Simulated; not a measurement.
# Band extrema and thermoelectric coefficients of SiO2, part 2 of 3

Wanted: the gap, valleys, effective masses and constant-relaxation-time transport of SiO2.

DFT PBEsol, scalar-relativistic, plane waves, PAW; PAW set soft_1.

So far, gap on the ground-state mesh (eV): step 2 (a first look on a coarse mesh) 4.99; step 3 (relaxing cell and atoms, k-mesh 6×6×8, smearing width 0.02 eV) 5.36. The relaxed cell has a = 4.195, c = 2.678 Å (conventional setting).

**4. Tighter thresholds**

The runs that follow take small differences, which need a base closer to rest than an ordinary relaxation gives.

input.yaml

```yaml
crystal:
  lattice:
    - [4.1945643031, 0.0, 0.0]
    - [0.0, 4.1945643031, 0.0]
    - [0.0, 0.0, 2.678054198]
  atoms:
    - { symbol: Si, position: [0.5, 0.5, 0.5] }
    - { symbol: Si, position: [0.0, 0.0, 0.0] }
    - { symbol: O, position: [0.6939370984, 0.6939370984, 0.0] }
    - { symbol: O, position: [0.1939370984, 0.8060629016, 0.5] }
    - { symbol: O, position: [0.3060629016, 0.3060629016, 0.0] }
    - { symbol: O, position: [0.8060629016, 0.1939370984, 0.5] }
kpoints:
  mp_grid: { grid: [6, 6, 8] }
hamiltonian:
  xc: pbesol
  pseudopotentials: { kind: paw, paw: { folder: soft_1 }, xc_functional: pbe }
scf:
  occupations: { method: fixed }
output:
  forces: true
  stress: true
  eigenvalues: true
  write_density: true
  write_potential: true
  elf: true
  volumetric_format: npy
basis:
  ecutwfc: 600.0
relax:
  adjacent_minimum: "off"
  f_tol: 0.001
  max_steps: 60
  cell: { stress_tol: 0.01 }
```

Command:

```console
dft run input.yaml --threads 4 --pin off --max-ram 16384MiB --backend cpu --events-out ev --progress --plain --runs-dir out
```

Numbers of over 12 decimals in the logs are rounded to 6 here.

The log of the run:

```text
[...]
Crystal: 6 atoms, lattice volume = 47.119 Å³
Basis set: ecut = 600 eV, 1551 PW (Γ), exchange–correlation on 72×72×48 points (8 copies of the dense FFT grid, shifted against one another)
Bands: 22, of which v1, the nominal top of the filled ones, is band 16 counted from 1 (15 counted from 0)
Symmetry: 16 space group operations
[...]
k-points: 50 of 288
[...]
SCF iter   1: F=—  HF=-3494.737802 eV  |F-HF|=—  |Δ(HF+E_count)|=         —  Δρ=1.34e-1  dr2=6.89e0  ethr=3.10e-3  ⟨swp⟩=4.3  Hψ=4971  notcnv=0  defer=197
[...]
SCF iter   7: F=-3492.861633 eV  HF=-3492.861633 eV  |F-HF|=1.51e-10  |Δ(HF+E_count)|=   5.66e-8  Δρ=3.39e-6  dr2=2.44e-9  ethr=3.13e-10  ⟨swp⟩=15.5  Hψ=9066  notcnv=0
SCF 1 converged in 7 iterations: F = -3492.861633 eV  dr2 = 2.44e-9
[...]
relax step   1: F+E_penalty+E_count = -3492.86163270 eV  Δ(F+E_penalty+E_count) = +0.000e0 eV  max|allowed force component| = 1.870e-5 eV/Å  Δτ_max = 0.0000 Å  P = -0.001 GPa  Ω = 47.119 Å³  (7 SCF iters, dr2 threshold 1.00e-7 eV, accepted)
[...]
SCF iter   1: F=—  HF=-3492.861637 eV  |F-HF|=—  |Δ(HF+E_count)|=         —  Δρ=3.57e-6  dr2=2.59e-9  ethr=6.43e-8  ⟨swp⟩=3.4  Hψ=8334  notcnv=0  defer=200
eigensolver tolerance schedule: the retry pair's looser diagonalisation over-reported the residual by 7941.30 of it (diagonalisation noise at 0.20 of the residual, at the tolerance the schedule requests for it); recorded, not acted on — ethr = c·dr2/N_el stays at c = 1.0e-1
[...]
SCF iter   2: F=—  HF=-3492.861633 eV  |F-HF|=—  |Δ(HF+E_count)|=   4.19e-6  Δρ=1.45e-6  dr2=5.45e-10  ethr=8.09e-12  ⟨swp⟩=3.0  Hψ=2308  notcnv=0  defer=192
[...]
SCF iter   4: F=-3492.861633 eV  HF=-3492.861633 eV  |F-HF|=1.36e-12  |Δ(HF+E_count)|=  1.06e-10  Δρ=9.22e-8  dr2=1.78e-12  ethr=1.00e-12  ⟨swp⟩=10.6  Hψ=7620  notcnv=0
SCF 2 converged in 4 iterations: F = -3492.861633 eV  dr2 = 1.78e-12
relax step   2: F+E_penalty+E_count = -3492.86163270 eV  Δ(F+E_penalty+E_count) = -6.394e-10 eV  max|allowed force component| = 1.057e-5 eV/Å  Δτ_max = 0.0000 Å  P = -0.002 GPa  Ω = 47.119 Å³  stress off target by 1.86e-3 GPa  SCF on the basis re-selected at this cell (its energy is not comparable with the rows above)  (4 SCF iters)
basis re-selected at this cell: Δ(F+E_penalty+E_count) = -6.394e-10 eV, ΔP = -0.000 GPa vs the last step (what re-selecting the basis moved, of the pressure what is left beyond the Pulay correction that the steps carried, after the strain that the cell walked since its last selection, with what the two solves' SCF thresholds leave and, on support functions, any second-order correction that the steps lacked; it is no  [...]
SCF converged after 4 iterations
Free energy (F): -3492.861633 eV
[...]
Internal energy: -3492.861633 eV  (E = F + TS)
E sigma→0 (E₀):  -3492.861633 eV
Fermi energy:    10.275492 eV
[...]
--- Forces (eV/Å), atoms counted from 1 ---
  atom   1  Si     0.00000000     0.00000000     0.00000000
  atom   2  Si     0.00000000     0.00000000     0.00000000
  atom   3  O     -0.00001057    -0.00001057    -0.00000000
  atom   4  O     -0.00001057     0.00001057    -0.00000000
  atom   5  O      0.00001057     0.00001057     0.00000000
  atom   6  O      0.00001057    -0.00001057     0.00000000
  max |Σ_I F_I| component: 2.17e-18 eV/Å
--- Stress (GPa, compression-positive) ---
       -0.001363       0.000000       0.000000
        0.000000      -0.001363       0.000000
        0.000000       0.000000      -0.001858
  P = ⅓ Tr σ = -0.0015 GPa (-0.015 kbar)
--- Band table (eV; the first three rows and the last of 50) ---
  k-point 0: bands = [... 12 lower, 7.7570, 9.3934, 9.3934, 10.2755, 15.6399, 16.7790, 18.5398, 18.5398, ... 2 higher]
  k-point 1: bands = [... 12 lower, 7.0363, 9.2428, 9.2428, 10.0859, 16.3780, 17.8672, 19.4270, 19.4270, ... 2 higher]
  k-point 2: bands = [... 12 lower, 5.8715, 8.7658, 8.7658, 9.4833, 17.5514, 19.9139, 20.1924, 21.2929, ... 2 higher]
  k-point 49: bands = [... 12 lower, 8.5126, 8.5126, 8.7293, 8.7293, 17.2534, 17.2534, 21.0234, 21.0234, ... 2 higher]
--- Relaxed structure (1 steps of the walk, 1 accepted, 1 SCFs on fresh bases) ---
[...]
cell:  # Å, volume = 47.1187 Å³
    - [4.1945643031, 0.0, 0.0]
    - [0.0, 4.1945643031, 0.0]
    - [0.0, 0.0, 2.678054198]
  atoms:
    - { symbol: Si, position: [0.5, 0.5, 0.500000] }
    - { symbol: Si, position: [0.0, 0.0, 0.0] }
    - { symbol: O, position: [0.6939370984, 0.6939370984, 0.0] }
    - { symbol: O, position: [0.193937, 0.806063, 0.500000] }
    - { symbol: O, position: [0.3060629016, 0.3060629016, 0.0] }
    - { symbol: O, position: [0.806063, 0.193937, 0.500000] }
```

Wall time 3.4 s (4 threads of Arm Neoverse V1, shared host); peak memory 0.4 GiB; 12 s of CPU time.

Little changed from the start: no atom moved by 0.005 Å and no cell edge by 0.1 %.

Numbers from this step:

| Property | Result |
| --- | --- |
| pressure | -0.001528 GPa |

ELF in the ab plane at fractional z = 0.000, with atoms of Si and O within 0.2 Å of it. It is the smooth field of the valence electrons, not physical close to the nuclei.

Values, 14 rows by 14 columns, each cell a mean:
```
0.19 0.14 0.15 0.15 0.08 0.04 0.03 0.11 0.33 0.43 0.48 0.49 0.33 0.19
0.13 0.15 0.19 0.15 0.06 0.03 0.09 0.39 0.71 0.77 0.79 0.79 0.66 0.33
0.17 0.16 0.15 0.10 0.05 0.03 0.24 0.66 0.83 0.78 0.76 0.84 0.79 0.49
0.14 0.10 0.08 0.06 0.03 0.04 0.32 0.71 0.77 0.52 0.48 0.76 0.79 0.48
0.07 0.04 0.03 0.03 0.04 0.06 0.26 0.62 0.71 0.48 0.52 0.78 0.77 0.43
0.04 0.03 0.06 0.11 0.15 0.12 0.16 0.41 0.70 0.71 0.77 0.83 0.71 0.33
0.03 0.12 0.41 0.59 0.62 0.49 0.23 0.17 0.41 0.62 0.71 0.66 0.39 0.11
0.07 0.35 0.74 0.82 0.78 0.72 0.51 0.23 0.16 0.26 0.32 0.24 0.09 0.03
0.15 0.54 0.83 0.77 0.53 0.61 0.72 0.49 0.12 0.06 0.04 0.03 0.03 0.04
0.20 0.58 0.83 0.68 0.31 0.53 0.78 0.62 0.15 0.04 0.03 0.05 0.06 0.08
0.25 0.59 0.84 0.80 0.68 0.77 0.82 0.59 0.11 0.03 0.06 0.10 0.15 0.15
0.20 0.52 0.82 0.84 0.83 0.83 0.74 0.41 0.06 0.03 0.08 0.15 0.19 0.15
0.16 0.25 0.52 0.59 0.58 0.54 0.35 0.12 0.03 0.04 0.10 0.16 0.15 0.14
0.31 0.16 0.20 0.25 0.20 0.15 0.07 0.03 0.04 0.07 0.14 0.17 0.13 0.19
```
Columns run along a (4.2 Å), rows up along b (4.2 Å). Atoms in or near the plane, at fractional coordinates: Si at (0.00, 0.00), O at (0.69, 0.69), O at (0.31, 0.31).

Valence density in the ab plane at fractional z = 0.000, with atoms of Si and O within 0.2 Å of it. It is the smooth field of the valence electrons, not physical close to the nuclei.

Ten even steps from '0' (0.1 e/Å³) to '9' (8.2 e/Å³), each cell a mean:
```
00000000000000
00000000011100
00000000244210
00000000488410
00000000378410
00000000234200
00000000000000
00012200000000
00147520000000
00269720000000
00136410000000
00112100000000
00000000000000
00000000000000
```
Columns run along a (4.2 Å), rows up along b (4.2 Å). Atoms in or near the plane, at fractional coordinates: Si at (0.00, 0.00), O at (0.69, 0.69), O at (0.31, 0.31).

Electrostatic potential energy in the ab plane at fractional z = 0.000, with atoms of Si and O within 0.2 Å of it. With pseudopotentials it is smooth inside the atoms' cores, unlike the true potential.

Ten even steps from '_' (-30 eV) to '@' (16 eV), each cell a mean:
```
==..::**%%@@@@@@@@@@%%**..::
....++##@@@@@@@@@@####**--..
++**##%%@@@@@@@@==....--****
%%%%%%@@@@@@@@%%..____..##%%
@@@@@@@@@@@@%%##..____..##@@
@@@@@@@@@@%%%%%%==....==@@@@
@@@@@@@@%%%%%%%%%%##%%@@@@@@
@@@@@@**--==##%%%%%%@@@@@@@@
@@@@**..____==%%%%@@@@@@@@@@
%%%%==______--%%@@@@@@@@@@%%
**##++..__..**@@@@@@@@%%##**
..--**++==**@@@@@@@@%%##++::
--..--##%%@@@@@@@@@@%%**....
##--..**%%@@@@@@@@@@%%++..==
```
Columns run along a (4.2 Å; values clipped at the 3rd and 97th percentile), rows up along b (4.2 Å). Atoms in or near the plane, at fractional coordinates: Si at (0.00, 0.00), O at (0.69, 0.69), O at (0.31, 0.31).

**5. Band mesh and path**

A mesh of 10×10×16 points at fixed density shows where the extrema lie and feeds the interpolation.

input.yaml, the sections that differ from step 4:

```yaml
kpoints:
  mp_grid: { grid: [6, 6, 8] }
  band_path:
    path:
      - [[0.0, 0.0, 0.0], [0.0, 0.5, 0.0], [0.5, 0.5, 0.0], [0.0, 0.0, 0.0], [0.0, 0.0, 0.5], [0.0, 0.5, 0.5], [0.5, 0.5, 0.5], [0.0, 0.0, 0.5]]
      - [[0.0, 0.5, 0.0], [0.0, 0.5, 0.5]]
      - [[0.5, 0.5, 0.0], [0.5, 0.5, 0.5]]
    npoints: 8
scf:
  occupations: { method: gaussian, width: 0.01 }
  n_extra_bands: 12
output:
  eigenvalues: true
  boltztrap: { nscf_kmesh: [10, 10, 16] }
checkpoint:
  read: start.run
  write: ck
  compress: false
  write_wavefunctions: false
  write_every: 100000
# crystal, hamiltonian, basis: as in step 4
# relax: removed
```

The log of the run:

```text
Warning: checkpoint.read: basis.xc_grid differs: saved 2, current 1 (points along each axis for each point of the dense box; where the key is left out runs that use forces, runs that use the stress, dielectric runs by a finite field, finite-displacement phonons, runs of phonons.displacement_patterns under a GGA or a meta-GGA, phonons by method: dfpt, dielectric runs by the response, runs on support functions, runs on [...]
[...]
Crystal: 6 atoms, lattice volume = 47.119 Å³
Basis set: ecut = 600 eV, 1551 PW (Γ)
Bands: 28, of which v1, the nominal top of the filled ones, is band 16 counted from 1 (15 counted from 0)
Symmetry: 16 space group operations
[...]
k-points: 50 of 288
[...]
SCF iter   6: F=-3492.861634 eV  HF=-3492.861634 eV  |F-HF|=9.09e-13  |Δ(HF+E_count)|=  4.55e-13  Δρ=2.43e-9  dr2=1.12e-15  ethr=1.00e-12  ⟨swp⟩=1.0  Hψ=3000  notcnv=0
SCF 1 converged in 6 iterations: F = -3492.861634 eV  dr2 = 1.12e-15
[...]
NSCF: frozen V_eff on 75 k-points
[...]
SCF converged after 6 iterations
Free energy (F): -3492.861634 eV
[...]
Internal energy: -3492.861634 eV  (E = F + TS)
E sigma→0 (E₀):  -3492.861634 eV
Fermi energy:    12.957695 eV
[...]
--- Band table (eV; the first three rows and the last of 50) ---
  k-point 0: bands = [... 12 lower, 7.7570, 9.3934, 9.3934, 10.2755, 15.6399, 16.7790, 18.5398, 18.5398, ... 8 higher]
  k-point 1: bands = [... 12 lower, 7.0363, 9.2428, 9.2428, 10.0859, 16.3780, 17.8672, 19.4270, 19.4270, ... 8 higher]
  k-point 2: bands = [... 12 lower, 5.8715, 8.7658, 8.7658, 9.4833, 17.5514, 19.9139, 20.1924, 21.2929, ... 8 higher]
  k-point 49: bands = [... 12 lower, 8.5126, 8.5126, 8.7293, 8.7293, 17.2534, 17.2534, 21.0234, 21.0234, ... 8 higher]
```

Run time: 5.7 s. Hardware: 4 threads; peak memory 0.43 GiB; 22 s of CPU time.

Electronic bands along the path, in eV, zero at the Fermi level of the run; v1 is the highest filled band, c1 the lowest empty one:

```csv
point,v4,v3,v2,v1,c1,c2,c3,c4
Γ,-5.20,-3.56,-3.56,-2.68,2.68,3.82,5.58,5.58
halfway,-5.15,-4.77,-3.67,-3.15,3.58,4.34,5.75,5.79
X,-5.36,-5.36,-3.75,-3.75,4.83,4.83,6.16,6.16
halfway,-5.60,-5.60,-4.16,-4.16,4.63,4.63,6.64,6.64
M,-5.36,-5.36,-4.95,-4.95,4.52,4.52,7.14,7.14
halfway,-5.25,-5.20,-4.13,-3.49,3.88,4.75,5.76,6.54
Γ,-5.20,-3.56,-3.56,-2.68,2.68,3.82,5.58,5.58
halfway,-7.09,-4.19,-4.19,-3.47,4.59,6.96,7.24,8.34
Z,-5.76,-5.76,-5.36,-5.36,6.20,6.20,9.67,9.67
halfway,-5.48,-5.48,-4.93,-4.93,6.10,6.10,7.90,7.90
R,-4.95,-4.95,-4.44,-4.44,5.90,5.90,6.94,6.94
halfway,-4.93,-4.93,-4.31,-4.31,4.83,4.83,7.80,7.80
A,-4.45,-4.45,-4.23,-4.23,4.30,4.30,8.07,8.07
halfway,-5.25,-5.16,-5.01,-4.51,5.14,5.62,7.67,8.88
Z,-5.76,-5.76,-5.36,-5.36,6.20,6.20,9.67,9.67
jump to X,-5.36,-5.36,-3.75,-3.75,4.83,4.83,6.16,6.16
halfway,-5.55,-5.55,-4.12,-4.12,6.16,6.16,7.65,7.65
R,-4.95,-4.95,-4.44,-4.44,5.90,5.90,6.94,6.94
jump to M,-5.36,-5.36,-4.95,-4.95,4.52,4.52,7.14,7.14
halfway,-4.61,-4.61,-4.39,-4.39,5.24,5.24,8.58,8.58
A,-4.45,-4.45,-4.23,-4.23,4.30,4.30,8.07,8.07
```

The electronic bands as a text plot (rows in eV, shown from -7.6 to 5.6 only):

```
    5.3 |              +++     +       +      ++   +       +++
    4.8 |   +++++++++++    + ++         +   ++    +       +   ++
    4.2 | +++      +++ +  + +            +++                    +
    3.7 |+ +          + ++ +
    3.1 | +            +  +
    2.6 |+              ++
    2.0 |
    1.5 |
    0.9 |
    0.4 |
   -0.2 |
   -0.7 |
   -1.3 |
   -1.8 |
   -2.4 |
   -2.9 |***           ******
   -3.5 |*****        ****** *
   -4.0 | * *****   ****    ***          ****     *****         *
   -4.6 |  *     * ***        **    ************       *** ******
   -5.1 |******   **  ****     **********    *****    ******
   -5.7 |   ** *** ***    **     ***           *******
   -6.2 |                       *
   -6.8 |                   *  *
   -7.3 |                    **
         Γ   X    M      Γ       Z    R   A     Z|X     R|M     A
```

The path shows a direct gap of 5.36 eV (valence top at Γ, conduction bottom at Γ).

**6. Effective masses**

The curvature is taken from levels at small steps around each extremum, in 13 directions and at two step lengths.

input.yaml, the sections that differ from step 5:

```yaml
kpoints:
  mp_grid: { grid: [6, 6, 8] }
output:
  eigenvalues: true
  eigenstates:
    kpoints:
      - [0.0, 0.0, 0.0]
      - [0.005340685, 0.0, 0.0]
      - [0.0, 0.005340685, 0.0]
      - [0.0, 0.0, 0.003409805]
      - [0.003776435, 0.003776435, 0.0]
      - [0.003776435, -0.003776435, 0.0]
      - [0.003776435, 0.0, 0.002411096]
      - [0.003776435, 0.0, -0.002411096]
      [... 98 more points cut here ...]
# crystal, hamiltonian, scf, basis, checkpoint: as in step 5
```

The log of the run:

```text
[...]
Crystal: 6 atoms, lattice volume = 47.119 Å³
Basis set: ecut = 600 eV, 1551 PW (Γ)
Bands: 28, of which v1, the nominal top of the filled ones, is band 16 counted from 1 (15 counted from 0)
Symmetry: 16 space group operations
[...]
k-points: 50 of 288
[...]
SCF iter   6: F=-3492.861634 eV  HF=-3492.861634 eV  |F-HF|=9.09e-13  |Δ(HF+E_count)|=  4.55e-13  Δρ=2.43e-9  dr2=1.12e-15  ethr=1.00e-12  ⟨swp⟩=1.0  Hψ=3000  notcnv=0
SCF 1 converged in 6 iterations: F = -3492.861634 eV  dr2 = 1.12e-15
[...]
SCF converged after 6 iterations
Free energy (F): -3492.861634 eV
[...]
Internal energy: -3492.861634 eV  (E = F + TS)
E sigma→0 (E₀):  -3492.861634 eV
Fermi energy:    12.957695 eV
[...]
--- Band table (eV; the first three rows and the last of 50) ---
  k-point 0: bands = [... 12 lower, 7.7570, 9.3934, 9.3934, 10.2755, 15.6399, 16.7790, 18.5398, 18.5398, ... 8 higher]
  k-point 1: bands = [... 12 lower, 7.0363, 9.2428, 9.2428, 10.0859, 16.3780, 17.8672, 19.4270, 19.4270, ... 8 higher]
  k-point 2: bands = [... 12 lower, 5.8715, 8.7658, 8.7658, 9.4833, 17.5514, 19.9139, 20.1924, 21.2929, ... 8 higher]
  k-point 49: bands = [... 12 lower, 8.5126, 8.5126, 8.7293, 8.7293, 17.2534, 17.2534, 21.0234, 21.0234, ... 8 higher]
```

Run time: 3.5 s. Hardware: 4 threads; peak memory 0.38 GiB; 13 s of CPU time.

This step gave:

| Item | Value |
| --- | --- |
| gap | 5.364 eV |
| least direct gap at the extrema | 5.364 eV |

Principal masses from central differences at 0.008 and 0.03 1/Å; none where several bands meet, where no mass tensor could be fitted or where the gap at the point is too small for a parabola. Band extrema:

```csv
band,point,k1,k2,k3,valleys in the zone,degeneracy,E - E_VBM (eV),direct gap there (eV),m1 (m_e),m2 (m_e),m3 (m_e),DOS mass of one valley (m_e),conductivity mass (m_e),non-parabolicity (1/eV)
conduction,Γ,0,0,0,1,1,5.364,5.364,0.373,0.473,0.473,0.437,0.434,-
valence,Γ,0,0,0,1,1,0,5.364,1.06,1.06,1.77,1.26,1.23,-
```

Cartesian directions of the cell. Directional masses, by row:

```csv
band,point,branch from the edge,offset from the edge (eV),m along 100 (m_e),m along 010 (m_e),m along 001 (m_e),m along 110 (m_e),m along 101 (m_e),m along 011 (m_e),m along 111 (m_e)
conduction,Γ,1,0,0.473,0.473,0.373,0.473,0.417,0.417,0.434
valence,Γ,1,0,1.06,1.06,1.77,1.06,1.33,1.33,1.23
```

Band alignment, in eV, zero at the valence-band maximum:

```csv
,energy (eV)
conduction Γ,5.36
valence Γ,0.00
```

The refined gap is 5.364 eV, within a few meV of the value on the ground-state mesh.

(Part 2 of 3 ends here.)

[Launcher and loader lines and one remark on files are left out of these logs.]

[Logs are printed without paths, hosts, clocks, repeated set-up lines and the standing remarks that a program may print on its own settings, such as how far it seeks lower states.]

[Hosts, paths, dates, database ids (printed as entryN), source tags and the programs' standing remarks are cut or masked in the printed files.]
